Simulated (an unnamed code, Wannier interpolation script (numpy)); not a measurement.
**LuSe: Hall response under strain**

Aim: follow the Hall conductivities of LuSe as the cell is strained.

Method: PBE, plane waves, spinors with spin–orbit coupling; Wannier interpolation on the unnamed code's states.

**1. The structure**

Symmetry: Fm-3m, No. 225, cubic system. Conventional cell: a = 5.576 Å, b = 5.576 Å, c = 5.576 Å, α = 90.00°, β = 90.00°, γ = 90.00°. Lu has 6 Se at 2.79 Å nearest. Nearest to Se lie 6 Lu at 2.79 Å. Farther neighbours and most contacts between anions are not listed.

The cell is taken from the Crystallography Open Database. 

**2. Self-consistent run, the unnamed code**

Without spin–orbit coupling the spin Hall conductivity of a non-magnetic crystal vanishes, so the run uses two-component states. It also sets the energy scale for the windows of the Wannier step. A path through the zone is solved too, as a test for the model.

Input file input.yaml:

```yaml
crystal:
  lattice:
    - [0.0, 2.788, 2.788]
    - [2.788, 0.0, 2.788]
    - [2.788, 2.788, 0.0]
  atoms:
    - { symbol: Lu, position: [0.0, 0.0, 0.0] }
    - { symbol: Se, position: [0.5, 0.5, 0.5] }
kpoints:
  mp_grid: { grid: [7, 7, 7] }
  band_path:
    path:
      - [0.0, 0.0, 0.0]
      - [0.5, 0.0, 0.5]
      - [0.625, 0.25, 0.625]
      - [0.375, 0.375, 0.75]
      - [0.0, 0.0, 0.0]
      - [0.5, 0.5, 0.5]
    npoints: 15
scf:
  occupations: { method: fermi_dirac, width: 0.05 }
  n_extra_bands: 13
  max_iter: 120
hamiltonian:
  xc: pbe
magnetization:
  noncollinear: true
  spin_orbit: true
output:
  write_bands: true
  eigenvalues: true
checkpoint:
  write: ck
```

Run with:

```bash
$ dft run input.yaml --threads 4 --pin off --max-ram 9216MiB --backend cpu --events-out ev --progress --plain --runs-dir out
```

Numbers of over 12 decimals in the logs are rounded to 6 here.

The program printed:

```text
scf.n_extra_bands = 13 over 41 filled bands (N_el = 41.0): the run solves 54 bands
Engine: dft, x86_64-unknown-linux-gnu
Pseudopotentials: kind: paw_fr
Pseudopotential: Lu, paw_fr, valence charge 25, recommended cutoff 420 eV (normal), Lu.paw#standard-fr
Pseudopotential: Se, paw_fr, valence charge 16, recommended cutoff 420 eV (normal), Se.paw#standard-fr
Functional definition: PBE
[...]
k-point 0: bands = [... 37 lower, 13.4454, 13.4454, 13.4454, 15.9677, 15.9677, 15.9677, 15.9677, 16.1452, ... 9 higher]
  k-point 1: bands = [... 37 lower, 12.5799, 12.7660, 12.7660, 16.1365, 16.1365, 16.4199, 16.4199, 16.4897, ... 9 higher]
  k-point 2: bands = [... 37 lower, 11.6785, 11.8095, 11.8095, 16.5108, 16.5108, 17.4277, 17.4277, 17.4443, ... 9 higher]
  k-point 19: bands = [... 37 lower, 10.9428, 11.2626, 11.2626, 16.5792, 16.5792, 17.9209, 17.9209, 18.4273, ... 9 higher]
[key lines of the parts left out:]
SCF converged after 9 iterations
Magnetization: |M| = 0.0000 μB,  M = (+0.0000, +0.0000, +0.0000) μB
Free energy (F): -20221.840094 eV
Fermi energy:    16.358355 eV
```

Run time: 4.2 s. Hardware: 4 threads of Intel Xeon 6975P-C (Granite Rapids), shared host; peak memory 0.65 GiB; 15 s of CPU time.

Read from the output:

```yaml
fermi_energy: 16.36 eV
```

The run, held to time reversal, converged; its Fermi energy lies at 16.36 eV on this program's zero.

**3. Overlaps and projections**

The dense sums are done on a tight-binding model made from this coarse mesh. The frozen window covers the Fermi energy, where the model has to be best; the outer window reaches high to give the trial orbitals states to project on.

Trial orbitals: Lu 6s, Lu 5d, Lu 4f, Se 4s and Se 4p (34 spinor functions). The windows are counted from the Fermi energy of the run before: outer to 11.6 eV above it, frozen to 0.3 eV.

input.yaml, the sections that differ from step 2:

```yaml
kpoints:
  mp_grid: { grid: [7, 7, 7] }
checkpoint:
  read: ck
output:
  wannier:
    kmesh: [4, 4, 4]
    projections:
      - { species: Lu, l: s, shell: 6 }
      - { species: Lu, l: d, shell: 5 }
      - { species: Lu, l: f, shell: 4 }
      - { species: Se, l: s, shell: 4 }
      - { species: Se, l: p, shell: 4 }
    seedname: w
    disentanglement: { window: [0.2, 27.99], frozen_window: [0.2, 16.62] }
# crystal, scf, hamiltonian, magnetization: as in step 2
```

The program printed:

```text
Lu: projections on atomic orbitals take those of the free atom [Kr 4d10] 4f14 5s2 5p6 5d1 6s2, of charge +0.00 (hamiltonian.pseudopotentials.projection_atoms); the dataset's partial waves leave at most 6.8e-7 of an orbital's norm unspanned inside its sphere
[...]
Crystal: 2 atoms, lattice volume = 43.342 Å³
Basis set: ecut = 420 eV, 869 PW (Γ)
[...]
k-point 0: bands = [... 37 lower, 13.4454, 13.4454, 13.4454, 15.9677, 15.9677, 15.9677, 15.9677, 16.1452, ... 9 higher]
  k-point 1: bands = [... 37 lower, 12.5799, 12.7660, 12.7660, 16.1365, 16.1365, 16.4199, 16.4199, 16.4897, ... 9 higher]
  k-point 2: bands = [... 37 lower, 11.6785, 11.8095, 11.8095, 16.5108, 16.5108, 17.4277, 17.4277, 17.4443, ... 9 higher]
  k-point 19: bands = [... 37 lower, 10.9428, 11.2626, 11.2626, 16.5792, 16.5792, 17.9209, 17.9209, 18.4273, ... 9 higher]
[key lines of the parts left out:]
SCF converged after 2 iterations
Magnetization: |M| = 0.0000 μB,  M = (+0.0000, +0.0000, +0.0000) μB
Free energy (F): -20221.840094 eV
Fermi energy:    16.358355 eV
```

The job ended after 5 s (4 threads; peak memory 0.67 GiB).

The run wrote the overlaps, projections and energies for the next step.

**4. Sums over the zone**

The spin Berry curvature peaks sharply where spin–orbit coupling splits states near the Fermi energy, so the sum is repeated on finer meshes, and a temperature smooths the occupation step.

A script picks the subspace from the projections, lowers the spread by a short descent, and takes spin and orbital operators from the orthonormalised projections. Pairs of states closer than 0.02 eV are damped in the spin and orbital sums (the key broadening serves the optics alone). Meshes are rounded to multiples of the Wannier mesh, and the results are averaged over the point group, which imposes its zeros and equalities. The tops of the windows are set anew from the energies on the Wannier mesh. 

Input file berry.in:

```
seed = w
model = projections
fermi_energy = 16.35835
temperature = 300
threads = 4
electrons = 23
meshes = 24 24 24  52 52 52  80 80 80
reduce_mesh = true
outer_window = 0.2 27.62
frozen_window = 0.2 16.87
subspace_iterations = 15
spread_steps = 150
start = atomic
broadening = 0.2
bands_file = bands.tsv
path = 0 0 0  0.5 0 0.5  0.625 0.25 0.625  0.375 0.375 0.75  0 0 0  0.5 0.5 0.5
check_window = 0.51
```

Run with:

```bash
$ python berry.py berry.in
```

The program printed:

```text
Wannier interpolation of Berry-phase quantities

 bands 62, functions 34, k-points 64 (4 4 4), neighbours 8
 states in the outer window: 36 to 42; frozen: 22 to 30
 subspace: Omega_I = 36.0743 A^2 after 15 iterations; least singular value of the projections 1.13e-03; spread descent 128 steps; share on the trial orbitals 0.9926
 total spread 45.7729 A^2
   n      centre (A)                     spread (A^2)
   1   -0.0058   -0.0006   -0.0124     4.4294
   2    0.0060    0.0007    0.0129     4.4292
   3    0.0000    0.0000    0.0001     1.8375
   4    0.0000    0.0000   -0.0001     1.8375
   5    0.0003    0.0002    0.0013     2.2346
   6   -0.0003   -0.0002   -0.0013     2.2347
[...]
sums are averaged over 96 operations of the point group (48 with time reversal)
 Fermi level of the model for 23 electrons at 300 K: 16.3520 eV (-6 meV from the typed one)

 bands on the path within 0.51 eV of the Fermi level: miss against the run's own, r.m.s. 103.6 meV, largest 496 meV (268 levels)
 model ready after 9 s

 anomalous Hall conductivity at the Fermi level (S/cm)
   mesh            T = 0: yz          zx          xy    |  T: yz          zx          xy       seconds   points summed
   24   24   24          0.0         0.0         0.0  |         0.0         0.0         0.0       7.1     13824
   52   52   52          0.0         0.0         0.0  |         0.0         0.0         0.0       2.9      5376
   80   80   80          0.0         0.0         0.0  |         0.0         0.0         0.0       8.4     16384
 mesh 24 24 24: spin Hall z:xy x:yz y:zx    -201.3    -201.3    -201.3; orbital    -145.0    -145.0    -145.0; Nernst   0.000   0.000   0.000
 mesh 52 52 52: spin Hall z:xy x:yz y:zx    -195.6    -195.6    -195.6; orbital    -147.3    -147.3    -147.3; Nernst   0.000   0.000   0.000
 mesh 80 80 80: spin Hall z:xy x:yz y:zx    -197.2    -197.2    -197.2; orbital    -146.5    -146.5    -146.5; Nernst   0.000   0.000   0.000
 largest part removed by the averaging on the shifted mesh 24 24 24 (noise of model and mesh): ahc 0, shc 13, ohc 14

 at the Fermi level, T = 300 K: states below 23.001, density of states 0.741 /eV a cell
[...]
plasma energies xx yy zz (eV):    7.357    7.357    7.357
[...]
spin Hall conductivity ((hbar/e) S/cm); rows current, columns field
   x         0.0        0.0        0.0
             0.0        0.0     -197.2
             0.0      197.2        0.0
   y         0.0        0.0      197.2
             0.0        0.0        0.0
          -197.2        0.0        0.0
   z         0.0     -197.2        0.0
           197.2        0.0        0.0
             0.0        0.0        0.0
 orbital (atom-centred) Hall conductivity ((hbar/e) S/cm); rows current, columns field
   x         0.0        0.0        0.0
             0.0        0.0     -146.5
             0.0      146.5        0.0
   y         0.0        0.0      146.5
             0.0        0.0        0.0
          -146.5        0.0        0.0
   z         0.0     -146.5        0.0
           146.5        0.0        0.0
             0.0        0.0        0.0
[...]
done after 28 s
```

The job ended after 28 s (4 threads; peak memory 0.34 GiB).

The model misses the run's bands near the Fermi energy by more than 50 meV r.m.s. or 400 meV, so its sums are not taken as properties.

Read from the output:

* least singular value of the projections: 0.001130
* miss along the path near the Fermi energy, r.m.s.: 0.1036 eV
* miss along the path near the Fermi energy, largest: 0.4956 eV

**5. SCF on spinors, the unnamed code**

The cell is changed (volume strain -0.060, counted from the unstrained cell), and the chain is run anew.

The cell differs from the one that the last finished run ended in (a 3.943 → 3.862 Å, b 3.943 → 3.862 Å, c 3.943 → 3.862 Å).

input.yaml, the sections that differ from step 3:

```yaml
crystal:
  lattice:
    - [0.0, 2.73108607, 2.73108607]
    - [2.73108607, 0.0, 2.73108607]
    - [2.73108607, 2.73108607, 0.0]
  atoms:
    - { symbol: Lu, position: [0.0, 0.0, 0.0] }
    - { symbol: Se, position: [0.5, 0.5, 0.5] }
kpoints:
  mp_grid: { grid: [7, 7, 7] }
  band_path:
    path:
      - [0.0, 0.0, 0.0]
      - [0.5, 0.0, 0.5]
      - [0.625, 0.25, 0.625]
      - [0.375, 0.375, 0.75]
      - [0.0, 0.0, 0.0]
      - [0.5, 0.5, 0.5]
    npoints: 15
output:
  write_bands: true
  eigenvalues: true
checkpoint:
  write: ck
# scf, hamiltonian, magnetization: as in step 3
```

Run with:

```bash
$ dft run input.yaml --threads 4 --pin off --max-ram 9216MiB --backend cpu --events-out ev --progress --plain --runs-dir out
```

The program printed:

```text
[...]
Crystal: 2 atoms, lattice volume = 40.741 Å³
Basis set: ecut = 420 eV, 821 PW (Γ)
Bands: 54, of which v1, the nominal top of the filled ones, is band 41 counted from 1 (40 counted from 0)
Symmetry: 48 space group operations + 48 with time reversal
[...]
k-points: 20 of 343
Projection manifold: j_resolved (fully-relativistic pseudo-atomic orbitals)
[...]
k-point 0: bands = [... 37 lower, 14.6453, 14.6453, 14.6453, 16.9853, 16.9853, 16.9853, 16.9853, 17.1610, ... 9 higher]
  k-point 1: bands = [... 37 lower, 13.6993, 13.8693, 13.8693, 17.2353, 17.2353, 17.4727, 17.4727, 17.5452, ... 9 higher]
  k-point 2: bands = [... 37 lower, 12.7367, 12.8275, 12.8275, 17.6596, 17.6596, 18.5542, 18.5542, 18.5674, ... 9 higher]
  k-point 19: bands = [... 37 lower, 12.1741, 12.3876, 12.3876, 17.6891, 17.6891, 19.1186, 19.1186, 19.7743, ... 9 higher]
[key lines of the parts left out:]
SCF converged after 10 iterations
Magnetization: |M| = 0.0000 μB,  M = (+0.0000, +0.0000, +0.0000) μB
Free energy (F): -20221.741889 eV
Fermi energy:    17.444171 eV
```

Elapsed: 4 s, on 4 threads; peak memory 0.64 GiB.

Numbers from this step:

| Quantity | Value |
| --- | --- |
| Fermi energy | 17.44 eV |

The run, held to time reversal, converged; its Fermi energy lies at 17.44 eV on this program's zero.

**6. Overlaps and projections**

The Wannier step is made anew for this run.

Trial orbitals: Lu 6s, Lu 5d, Lu 4f, Se 4s and Se 4p (34 spinor functions). The windows are counted from the Fermi energy of the run before: outer to 12.2 eV above it, frozen to 0.3 eV.

input.yaml, the sections that differ from step 5:

```yaml
kpoints:
  mp_grid: { grid: [7, 7, 7] }
checkpoint:
  read: ck
output:
  wannier:
    kmesh: [4, 4, 4]
    projections:
      - { species: Lu, l: s, shell: 6 }
      - { species: Lu, l: d, shell: 5 }
      - { species: Lu, l: f, shell: 4 }
      - { species: Se, l: s, shell: 4 }
      - { species: Se, l: p, shell: 4 }
    seedname: w
    disentanglement: { window: [1.03, 29.65], frozen_window: [1.03, 17.79] }
# crystal, scf, hamiltonian, magnetization: as in step 5
```

The program printed:

```text
[...]
Crystal: 2 atoms, lattice volume = 40.741 Å³
Basis set: ecut = 420 eV, 821 PW (Γ)
Bands: 54, of which v1, the nominal top of the filled ones, is band 41 counted from 1 (40 counted from 0)
Symmetry: 48 space group operations + 48 with time reversal
[...]
k-points: 20 of 343
Projection manifold: j_resolved (fully-relativistic pseudo-atomic orbitals)
[...]
k-point 0: bands = [... 37 lower, 14.6454, 14.6454, 14.6454, 16.9853, 16.9853, 16.9853, 16.9853, 17.1611, ... 9 higher]
  k-point 1: bands = [... 37 lower, 13.6994, 13.8694, 13.8694, 17.2353, 17.2353, 17.4727, 17.4727, 17.5452, ... 9 higher]
  k-point 2: bands = [... 37 lower, 12.7369, 12.8276, 12.8276, 17.6597, 17.6597, 18.5542, 18.5542, 18.5675, ... 9 higher]
  k-point 19: bands = [... 37 lower, 12.1746, 12.3879, 12.3879, 17.6891, 17.6891, 19.1186, 19.1186, 19.7744, ... 9 higher]
[key lines of the parts left out:]
SCF converged after 2 iterations
Magnetization: |M| = 0.0000 μB,  M = (+0.0000, +0.0000, +0.0000) μB
Free energy (F): -20221.741889 eV
Fermi energy:    17.444206 eV
```

The job ended after 4.6 s (4 threads; peak memory 0.68 GiB).

The run wrote the overlaps, projections and energies for the next step.

**7. Sums over the zone**

The script again builds its own model from the overlaps and sums it.

Input file berry.in:

```
seed = w
model = projections
fermi_energy = 17.44417
temperature = 300
threads = 4
electrons = 23
meshes = 24 24 24  52 52 52  80 80 80
reduce_mesh = true
outer_window = 1.03 29.18
frozen_window = 1.03 18.04
subspace_iterations = 15
spread_steps = 150
start = atomic
broadening = 0.1
bands_file = bands.tsv
path = 0 0 0  0.5 0 0.5  0.625 0.25 0.625  0.375 0.375 0.75  0 0 0  0.5 0.5 0.5
check_window = 0.6
```

Run with:

```bash
$ python berry.py berry.in
```

The program printed:

```text
Wannier interpolation of Berry-phase quantities

 bands 62, functions 34, k-points 64 (4 4 4), neighbours 8
 states in the outer window: 36 to 42; frozen: 22 to 28
 subspace: Omega_I = 35.3173 A^2 after 15 iterations; least singular value of the projections 8.32e-05; spread descent 150 steps; share on the trial orbitals 0.9917
 total spread 45.6665 A^2
   n      centre (A)                     spread (A^2)
   1   -0.0151    0.0488   -0.0110     4.5204
   2    0.0131   -0.0496    0.0091     4.5228
   3    0.0002    0.0001   -0.0002     1.8331
   4   -0.0002    0.0000    0.0002     1.8331
   5    0.0006   -0.0011   -0.0020     2.1540
   6   -0.0007    0.0012    0.0021     2.1540
[...]
sums are averaged over 96 operations of the point group (48 with time reversal)
 Fermi level of the model for 23 electrons at 300 K: 17.4559 eV (+12 meV from the typed one)

 bands on the path within 0.6 eV of the Fermi level: miss against the run's own, r.m.s. 132.2 meV, largest 624 meV (243 levels)
 model ready after 10 s

 anomalous Hall conductivity at the Fermi level (S/cm)
   mesh            T = 0: yz          zx          xy    |  T: yz          zx          xy       seconds   points summed
   24   24   24          0.0         0.0         0.0  |         0.0         0.0         0.0       7.0     13824
   52   52   52          0.0         0.0         0.0  |         0.0         0.0         0.0       2.9      5376
   80   80   80          0.0         0.0         0.0  |         0.0         0.0         0.0       9.1     16384
 mesh 24 24 24: spin Hall z:xy x:yz y:zx    -185.2    -185.2    -185.2; orbital    -133.5    -133.5    -133.5; Nernst   0.000   0.000   0.000
 mesh 52 52 52: spin Hall z:xy x:yz y:zx    -171.4    -171.4    -171.4; orbital    -140.4    -140.4    -140.4; Nernst   0.000   0.000   0.000
 mesh 80 80 80: spin Hall z:xy x:yz y:zx    -171.9    -171.9    -171.9; orbital    -141.5    -141.5    -141.5; Nernst   0.000   0.000   0.000
 largest part removed by the averaging on the shifted mesh 24 24 24 (noise of model and mesh): ahc 1, shc 24, ohc 37

 at the Fermi level, T = 300 K: states below 23.001, density of states 0.686 /eV a cell
[...]
plasma energies xx yy zz (eV):    7.708    7.708    7.708
[...]
spin Hall conductivity ((hbar/e) S/cm); rows current, columns field
   x         0.0        0.0        0.0
             0.0        0.0     -171.9
             0.0      171.9        0.0
   y         0.0        0.0      171.9
             0.0        0.0        0.0
          -171.9        0.0        0.0
   z         0.0     -171.9        0.0
           171.9        0.0        0.0
             0.0        0.0        0.0
 orbital (atom-centred) Hall conductivity ((hbar/e) S/cm); rows current, columns field
   x         0.0        0.0        0.0
             0.0        0.0     -141.5
             0.0      141.5        0.0
   y         0.0        0.0      141.5
             0.0        0.0        0.0
          -141.5        0.0        0.0
   z         0.0     -141.5        0.0
           141.5        0.0        0.0
             0.0        0.0        0.0
[...]
done after 29 s
```

Elapsed: 30 s, on 4 threads; peak memory 0.34 GiB.

The model misses the run's bands near the Fermi energy by more than 50 meV r.m.s. or 400 meV, so its sums are not taken as properties.

Numbers from this step:

```
least singular value of the projections            : 8.32e-5
miss along the path near the Fermi energy, r.m.s.  : 0.1322 eV
miss along the path near the Fermi energy, largest : 0.6238 eV
```

**8. Self-consistent run, the unnamed code**

The cell is changed (axial strain -0.040, counted from the unstrained cell), and the chain is run anew.

The cell differs from the one that the last finished run ended in (a 3.862 → 3.906 Å, b 3.862 → 3.906 Å, c 3.862 → 4.024 Å, α 60.0 → 59.0°, β 60.0 → 59.0°, γ 60.0 → 62.0°).

input.yaml, the sections that differ from step 6:

```yaml
crystal:
  lattice:
    - [0.0, 2.84549058, 2.67648]
    - [2.84549058, 0.0, 2.67648]
    - [2.84549058, 2.84549058, 0.0]
  atoms:
    - { symbol: Lu, position: [0.0, 0.0, 0.0] }
    - { symbol: Se, position: [0.5, 0.5, 0.5] }
kpoints:
  mp_grid: { grid: [7, 7, 7] }
  band_path:
    path:
      - [0.0, 0.0, 0.0]
      - [0.0, 0.5, 0.5]
      - [0.25, 0.75, 0.5]
      - [0.0, 0.5, 0.0]
      - [0.0, 0.0, 0.0]
      - [0.5, 0.5, 0.0]
    npoints: 15
output:
  write_bands: true
  eigenvalues: true
checkpoint:
  write: ck
# scf, hamiltonian, magnetization: as in step 6
```

Run with:

```bash
$ dft run input.yaml --threads 4 --pin off --max-ram 9216MiB --backend cpu --events-out ev --progress --plain --runs-dir out
```

The program printed:

```text
[...]
Crystal: 2 atoms, lattice volume = 43.342 Å³
Basis set: ecut = 420 eV, 853 PW (Γ)
Bands: 54, of which v1, the nominal top of the filled ones, is band 41 counted from 1 (40 counted from 0)
Symmetry: 16 space group operations + 16 with time reversal
[...]
k-points: 40 of 343
Projection manifold: j_resolved (fully-relativistic pseudo-atomic orbitals)
[...]
k-point 0: bands = [... 37 lower, 13.3930, 13.5241, 13.5241, 15.7819, 15.7819, 15.8882, 15.8882, 16.1575, ... 9 higher]
  k-point 1: bands = [... 37 lower, 12.5706, 12.7758, 12.7758, 16.0715, 16.0715, 16.3182, 16.3182, 16.6376, ... 9 higher]
  k-point 2: bands = [... 37 lower, 11.6647, 11.7992, 11.7992, 16.4996, 16.4996, 17.3746, 17.3746, 17.5140, ... 9 higher]
  k-point 39: bands = [... 37 lower, 11.3142, 11.8475, 11.8475, 14.5632, 14.5632, 17.9983, 17.9983, 18.8826, ... 9 higher]
[key lines of the parts left out:]
SCF converged after 11 iterations
Magnetization: |M| = 0.0000 μB,  M = (+0.0000, +0.0000, +0.0000) μB
Free energy (F): -20221.758890 eV
Fermi energy:    16.319752 eV
```

It took 5.6 s on 4 threads; peak memory 0.69 GiB; 20 s of CPU time.

Numbers from this step:

```yaml
fermi_energy: 16.32 eV
```

The run, held to time reversal, converged; its Fermi energy lies at 16.32 eV on this program's zero.

(Continued in part 2 of 2.)

[Logs and program files are shortened in this print: banners, set-up blocks, solver, clock and traceback lines can be left out without a mark of their own.]

[Logs are printed without paths, hosts, clocks, repeated set-up lines and the standing remarks that a program may print on its own settings, such as how far it seeks lower states.]

[Hosts, paths, dates, database ids (printed as entryN), source tags and the programs' standing remarks are cut or masked in the printed files.]

[Where a cell is said to come from a database of computed structures, the database is the Materials Project.]

[Lattice constants of own cells that a recipe calls measured were typed without a cited source.]
